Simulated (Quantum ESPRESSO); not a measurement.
# RbCl (Fm-3m): phonons by level of theory

Wanted: the same phonon run on RbCl (Fm-3m) at several levels.

Method: DFT LDA, scalar-relativistic, plane waves, PseudoDojo norm-conserving pseudopotentials, in Quantum ESPRESSO 7.5.

The database entry behind the starting cell differs from later determinations by our own check (about 0.5 % short), so it need not match the best structure at ambient conditions.

### Step 1. Starting point

The structure is cubic, space group Fm-3m (No. 225). The conventional cell has a = 6.548 Å, b = 6.548 Å, c = 6.548 Å, α = 90.00°, β = 90.00°, γ = 90.00°. Rb has 6 Cl at 3.27 Å nearest. Nearest to Cl lie 6 Rb at 3.27 Å. Farther neighbours and most contacts between anions are not listed.

As a file:

```cif
data_structure
_symmetry_space_group_name_H-M 'Fm-3m'
_symmetry_Int_Tables_number 225
_cell_length_a 6.5480
_cell_length_b 6.5480
_cell_length_c 6.5480
_cell_angle_alpha 90.000
_cell_angle_beta 90.000
_cell_angle_gamma 90.000
_cell_volume 280.75
loop_
_atom_site_label
_atom_site_type_symbol
_atom_site_symmetry_multiplicity
_atom_site_Wyckoff_symbol
_atom_site_fract_x
_atom_site_fract_y
_atom_site_fract_z
_atom_site_occupancy
Rb1 Rb 4 a 0.00000 0.00000 0.00000 1
Cl1 Cl 4 b 0.50000 0.00000 0.00000 1
```

### Step 2. A probe with smearing

A cheap run with smearing and empty bands tells whether the crystal has a gap, which decides between fixed occupations and smearing later on.

File probe.in:

```
&control
   calculation = 'scf'
   prefix = 'x'
   outdir = './tmp'
   pseudo_dir = './pseudo'
   tprnfor = .true.
   tstress = .true.
   verbosity = 'high'
/
&system
   ibrav = 0
   nat = 2
   ntyp = 2
   ecutwfc = 56.0
   occupations = 'smearing'
   smearing = 'gaussian'
   degauss = 0.01
/
&electrons
   conv_thr = 1.0d-07
   mixing_beta = 0.7
   electron_maxstep = 100
/
ATOMIC_SPECIES
 Rb     85.4678  Rb.upf
 Cl     35.4500  Cl.upf
CELL_PARAMETERS angstrom
     0.000000000    3.274000000    3.274000000
     3.274000000    0.000000000    3.274000000
     3.274000000    3.274000000    0.000000000
ATOMIC_POSITIONS crystal
 Rb     0.000000000   0.000000000   0.000000000
 Cl     0.500000000   0.500000000   0.500000000
K_POINTS automatic
 6 6 6 0 0 0
```

Launch:

```sh
$ OMP_NUM_THREADS=1 mpirun -n 4 pw.x -nk 4 -in probe.in > probe.out
```

Output:

```text
[banners, grids, parts of the stress and lines that vanish by symmetry left out]
Program PWSCF v.7.5
     Message from routine setup:
     using ibrav=0 with symmetry is DISCOURAGED, use correct ibrav instead
[...]
kinetic-energy cutoff     =      56.0000  Ry
     charge density cutoff     =     224.0000  Ry
     scf convergence threshold =      1.0E-07
[...]
Exchange-correlation= SLA  PW   NOGX NOGC
                           (   1   4   0   0   0   0   0)
[...]
48 Sym. Ops., with inversion, found
[...]
(     0          1          0      )
                  (     0          0          1      )
[...]
( -0.0000000  1.0000000  0.0000000 )
                  ( -0.0000000  0.0000000  1.0000000 )
[...]
(     1          0         -1      )
                  (     0          0         -1      )
[...]
(  0.0000000 -1.0000000 -0.0000000 )
[...]
(    -1          1          0      )
                  (     0          1         -1      )
[...]
( -1.0000000  0.0000000 -0.0000000 )
                  ( -0.0000000  1.0000000 -0.0000000 )
[...]
number of k points=    16  Gaussian smearing, width (Ry)=  0.0100
[...]
End of self-consistent calculation
[...]
the Fermi energy is     3.2660 ev
!    total energy              =     -87.30338557 Ry
[...]
convergence has been achieved in   6 iterations
[...]
atom    1 type  1   force =    -0.00000000   -0.00000000   -0.00000000
     atom    2 type  2   force =     0.00000000   -0.00000000   -0.00000000
[...]
Total force =     0.000000     Total SCF correction =     0.000000
[...]
total   stress  (Ry/bohr**3)                   (kbar)     P=      -14.28
[...]
XML data file, charge density, pseudopotentials, collected wavefunctions

   JOB DONE.
```

Wall time 4.5 s (4 MPI ranks of Intel Xeon at 2.70GHz, shared host).

Read from the output:

```
volume per atom   : 35.09 Å³
pressure          : -1.428 GPa
gap on the k-mesh : 4.595 eV
```

A gap of 4.6 eV opens on this mesh, so the crystal is taken as an insulator; the start stands at -1.4 GPa.

### Step 3. Relaxation

The relaxation runs at a cutoff a fifth above that of the response, since stress converges more slowly with the basis than frequencies do. Forces and stress are brought to rest with tight thresholds.

File relax.in:

```
&control
   calculation = 'vc-relax'
   prefix = 'x'
   outdir = './tmp'
   pseudo_dir = './pseudo'
   tprnfor = .true.
   tstress = .true.
   forc_conv_thr = 2.0d-05
   etot_conv_thr = 1.0d-07
   nstep = 40
/
&system
   ibrav = 0
   nat = 2
   ntyp = 2
   ecutwfc = 67
   occupations = 'fixed'
   nbnd = 10
/
&electrons
   conv_thr = 1.0d-11
   mixing_beta = 0.7
   electron_maxstep = 100
/
&ions
/
&cell
   press_conv_thr = 0.2
/
ATOMIC_SPECIES
 Rb     85.4678  Rb.upf
 Cl     35.4500  Cl.upf
CELL_PARAMETERS angstrom
     0.000000000    3.274000000    3.274000000
     3.274000000    0.000000000    3.274000000
     3.274000000    3.274000000    0.000000000
ATOMIC_POSITIONS crystal
 Rb     0.000000000   0.000000000   0.000000000
 Cl     0.500000000   0.500000000   0.500000000
K_POINTS automatic
 6 6 6 0 0 0
```

Launch:

```sh
$ OMP_NUM_THREADS=1 mpirun -n 4 pw.x -nk 4 -in relax.in > relax.out
```

Output:

```text
[banners, grids, parts of the stress and lines that vanish by symmetry left out]
[banner, memory and clock lines left out]
Program PWSCF v.7.5

[...]
kinetic-energy cutoff     =      67.0000  Ry
     charge density cutoff     =     268.0000  Ry
     scf convergence threshold =      1.0E-11
[...]
energy convergence thresh.=      1.0E-07
     force convergence thresh. =      2.0E-05
     press convergence thresh. =      2.0E-01
     Exchange-correlation= SLA  PW   NOGX NOGC
                           (   1   4   0   0   0   0   0)
[...]
48 Sym. Ops., with inversion, found
[...]
number of k points=    16
[...]
c_bands:  1 eigenvalues not converged
[...]
End of self-consistent calculation
[...]
highest occupied, lowest unoccupied level (ev):     0.8756    5.4710
!    total energy              =     -87.30346185 Ry
[...]
convergence has been achieved in  10 iterations
[...]
atom    1 type  1   force =     0.00000000    0.00000000   -0.00000000
     atom    2 type  2   force =    -0.00000000   -0.00000000    0.00000000
     Total force =     0.000000     Total SCF correction =     0.000000
[...]
total   stress  (Ry/bohr**3)                   (kbar)     P=      -14.07
[...]
number of bfgs steps    =   0
[...]
CELL_PARAMETERS (angstrom)
[...]
ATOMIC_POSITIONS (crystal)
Rb              -0.0000000000       -0.0000000000        0.0000000000
Cl               0.5000000000        0.5000000000        0.5000000000
[...]
New effective cutoffs (rho, wfc):  268.40   67.30
[...]
End of self-consistent calculation
[...]
highest occupied, lowest unoccupied level (ev):     0.9248    5.5422
!    total energy              =     -87.30377398 Ry
[...]
convergence has been achieved in   7 iterations
[...]
atom    1 type  1   force =     0.00000000    0.00000000   -0.00000000
     atom    2 type  2   force =    -0.00000000   -0.00000000    0.00000000
     Total force =     0.000000     Total SCF correction =     0.000000
[...]
total   stress  (Ry/bohr**3)                   (kbar)     P=      -13.03
[...]
number of bfgs steps    =   1
[...]
WARNING: bfgs curvature condition failed, Theta= 0.868
[...]
CELL_PARAMETERS (angstrom)
[...]
ATOMIC_POSITIONS (crystal)
Rb               0.0000000000       -0.0000000000        0.0000000000
Cl               0.5000000000        0.5000000000        0.5000000000
[...]
New effective cutoffs (rho, wfc):  270.34   67.79
[...]
End of self-consistent calculation
[...]
highest occupied, lowest unoccupied level (ev):     0.9998    5.6506
!    total energy              =     -87.30419347 Ry
[...]
convergence has been achieved in   8 iterations
[...]
atom    1 type  1   force =     0.00000000   -0.00000000    0.00000000
     atom    2 type  2   force =    -0.00000000   -0.00000000    0.00000000
     Total force =     0.000000     Total SCF correction =     0.000000
[...]
total   stress  (Ry/bohr**3)                   (kbar)     P=      -11.38
[...]
number of bfgs steps    =   2
[...]
CELL_PARAMETERS (angstrom)
[...]
ATOMIC_POSITIONS (crystal)
[...]
New effective cutoffs (rho, wfc):  273.29   68.53
[...]
End of self-consistent calculation
[...]
atom    1 type  1   force =     0.00000000   -0.00000000    0.00000000
     atom    2 type  2   force =     0.00000000    0.00000000    0.00000000
     Total force =     0.000000     Total SCF correction =     0.000000
[...]
total   stress  (Ry/bohr**3)                   (kbar)     P=       -4.18
[...]
number of bfgs steps    =   4
[...]
CELL_PARAMETERS (angstrom)
[...]
ATOMIC_POSITIONS (crystal)
[...]
New effective cutoffs (rho, wfc):  281.95   70.70
[...]
highest occupied, lowest unoccupied level (ev):     1.4608    6.3158
!    total energy              =     -87.30532718 Ry
[...]
convergence has been achieved in   8 iterations
[...]
atom    1 type  1   force =     0.00000000    0.00000000   -0.00000000
     atom    2 type  2   force =     0.00000000    0.00000000    0.00000000
     Total force =     0.000000     Total SCF correction =     0.000000
[...]
total   stress  (Ry/bohr**3)                   (kbar)     P=        0.44
[...]
number of bfgs steps    =   5
[...]
CELL_PARAMETERS (angstrom)
[...]
ATOMIC_POSITIONS (crystal)
[...]
New effective cutoffs (rho, wfc):  281.56   70.60
[...]
highest occupied, lowest unoccupied level (ev):     1.4448    6.2928
!    total energy              =     -87.30532849 Ry
[...]
convergence has been achieved in   7 iterations
[...]
atom    1 type  1   force =    -0.00000000    0.00000000    0.00000000
     atom    2 type  2   force =     0.00000000   -0.00000000   -0.00000000
     Total force =     0.000000     Total SCF correction =     0.000000
[...]
total   stress  (Ry/bohr**3)                   (kbar)     P=       -0.02
[...]
number of bfgs steps    =   6
[...]
CELL_PARAMETERS (angstrom)
[...]
ATOMIC_POSITIONS (crystal)
[...]
New effective cutoffs (rho, wfc):  281.57   70.60
[...]
End of self-consistent calculation
[...]
highest occupied, lowest unoccupied level (ev):     1.4455    6.2937
!    total energy              =     -87.30532849 Ry
[...]
convergence has been achieved in   4 iterations
[...]
atom    1 type  1   force =    -0.00000000   -0.00000000   -0.00000000
     atom    2 type  2   force =     0.00000000   -0.00000000   -0.00000000
     Total force =     0.000000     Total SCF correction =     0.000000
[...]
total   stress  (Ry/bohr**3)                   (kbar)     P=        0.00
[...]
bfgs converged in   8 scf cycles and   7 bfgs steps
[...]
End of BFGS Geometry Optimization
     Final enthalpy           =     -87.3053284908 Ry
     File ./tmp/x.bfgs deleted, as requested
[...]
CELL_PARAMETERS (angstrom)
[...]
ATOMIC_POSITIONS (crystal)
Rb               0.0000000000        0.0000000000        0.0000000000
Cl               0.5000000000        0.5000000000        0.5000000000
[...]
Final scf calculation at the relaxed structure.
[...]
kinetic-energy cutoff     =      67.0000  Ry
     charge density cutoff     =     268.0000  Ry
     scf convergence threshold =      1.0E-13
[...]
press convergence thresh. =      2.0E-01
     Exchange-correlation= SLA  PW   NOGX NOGC
                           (   1   4   0   0   0   0   0)
[...]
48 Sym. Ops., with inversion, found
[...]
number of k points=    16
[...]
c_bands:  1 eigenvalues not converged
     c_bands:  1 eigenvalues not converged
[...]
End of self-consistent calculation
[...]
highest occupied, lowest unoccupied level (ev):     1.4455    6.2937
!    total energy              =     -87.30532672 Ry
[...]
convergence has been achieved in  11 iterations
[...]
atom    1 type  1   force =    -0.00000000   -0.00000000   -0.00000000
     atom    2 type  2   force =     0.00000000    0.00000000    0.00000000
     Total force =     0.000000     Total SCF correction =     0.000000
[...]
total   stress  (Ry/bohr**3)                   (kbar)     P=        0.00
[...]
XML data file, charge density, pseudopotentials, collected wavefunctions
```

The job ended after 33 s (4 MPI ranks).

Relaxation path:

| step | energy less that of the first step (eV) | largest force (eV/Å) | pressure (GPa) | volume (Å³) |
| --- | --- | --- | --- | --- |
| 1 | 0.0000 | 0.0000 | -1.41 | 70.19 |
| 2 | -0.0042 | 0.0000 | -1.30 | 69.69 |
| 3 | -0.0100 | 0.0000 | -1.14 | 68.94 |
| 4 | -0.0169 | 0.0000 | -0.87 | 67.82 |
| 5 | -0.0236 | 0.0000 | -0.42 | 66.18 |
| 6 | -0.0254 | 0.0000 | 0.04 | 64.72 |
| 7 | -0.0254 | 0.0000 | 0.00 | 64.86 |
| 8 | -0.0254 | 0.0000 | 0.00 | 64.85 |
| 9 | -0.0254 | 0.0000 | 0.00 | 64.85 |

| conventional cell, symmetrised | before | after | change |
| --- | --- | --- | --- |
| a (Å) | 6.548 | 6.378 | -2.6 % |
| b (Å) | 6.548 | 6.378 | -2.6 % |
| c (Å) | 6.548 | 6.378 | -2.6 % |
| volume (Å³/atom) | 35.09 | 32.43 | -7.6 % |

Final coordinates:

```
Rb Cl
1.0
     0.00000    3.18885    3.18885
     3.18885    0.00000    3.18885
     3.18885    3.18885    0.00000
Rb Cl
1 1
Direct
  0.00000 0.00000 0.00000
  0.50000 0.50000 0.50000
```

The last row of the table of steps is pw.x's closing run on a basis chosen anew for the final cell, so its energy can jump.

This step gave:

| Property | Result |
| --- | --- |
| volume per atom | 32.43 Å³ |
| pressure | 0 GPa |
| gap on the k-mesh | 4.848 eV |

The volume changes by -7.6 % from the cell with which this run began.

### Step 4. Ground state

The response is built on this ground state, so it is converged far tighter than an energy would need. With a gap, occupations are fixed, which also allows the response to an electric field.

File scf.in:

```
&control
   calculation = 'scf'
   prefix = 'x'
   outdir = './tmp'
   pseudo_dir = './pseudo'
   tprnfor = .true.
   tstress = .true.
/
&system
   ibrav = 0
   nat = 2
   ntyp = 2
   ecutwfc = 56.0
   occupations = 'fixed'
   nbnd = 10
/
&electrons
   conv_thr = 1.0d-12
   mixing_beta = 0.7
   electron_maxstep = 100
/
ATOMIC_SPECIES
 Rb     85.4678  Rb.upf
 Cl     35.4500  Cl.upf
CELL_PARAMETERS angstrom
     0.000000000    3.188852717    3.188852717
     3.188852717    0.000000000    3.188852717
     3.188852717    3.188852717    0.000000000
ATOMIC_POSITIONS crystal
 Rb     0.000000000   0.000000000   0.000000000
 Cl     0.500000000   0.500000000   0.500000000
K_POINTS automatic
 6 6 6 0 0 0
```

Launch:

```sh
$ OMP_NUM_THREADS=1 mpirun -n 4 pw.x -nk 4 -in scf.in > scf.out
```

Output:

```text
[banners, grids, parts of the stress and lines that vanish by symmetry left out]
[banner, memory and clock lines left out]
Program PWSCF v.7.5

[...]
kinetic-energy cutoff     =      56.0000  Ry
     charge density cutoff     =     224.0000  Ry
     scf convergence threshold =      1.0E-12
[...]
Exchange-correlation= SLA  PW   NOGX NOGC
                           (   1   4   0   0   0   0   0)
[...]
48 Sym. Ops., with inversion, found
[...]
number of k points=    16
[...]
End of self-consistent calculation
[...]
highest occupied, lowest unoccupied level (ev):     1.4456    6.2937
!    total energy              =     -87.30525024 Ry
[...]
convergence has been achieved in  10 iterations
[...]
atom    1 type  1   force =     0.00000000   -0.00000000   -0.00000000
     atom    2 type  2   force =    -0.00000000    0.00000000    0.00000000
     Total force =     0.000000     Total SCF correction =     0.000000
[...]
total   stress  (Ry/bohr**3)                   (kbar)     P=       -0.25
[...]
XML data file, charge density, pseudopotentials, collected wavefunctions
```

It took 7.6 s on 4 MPI ranks.

Read from the output:

* pressure: -0.02500 GPa

The cell stands at -0.025 GPa, close enough for phonons.

[end of part 1 of 4]

[Host names and launcher messages were left out of these logs when they were recorded.]

[Logs are printed without paths, hosts, clocks, repeated set-up lines and the standing remarks that a program may print on its own settings, such as how far it seeks lower states.]

[Hosts, paths, dates, database ids (printed as entryN), source tags and the programs' standing remarks are cut or masked in the printed files.]
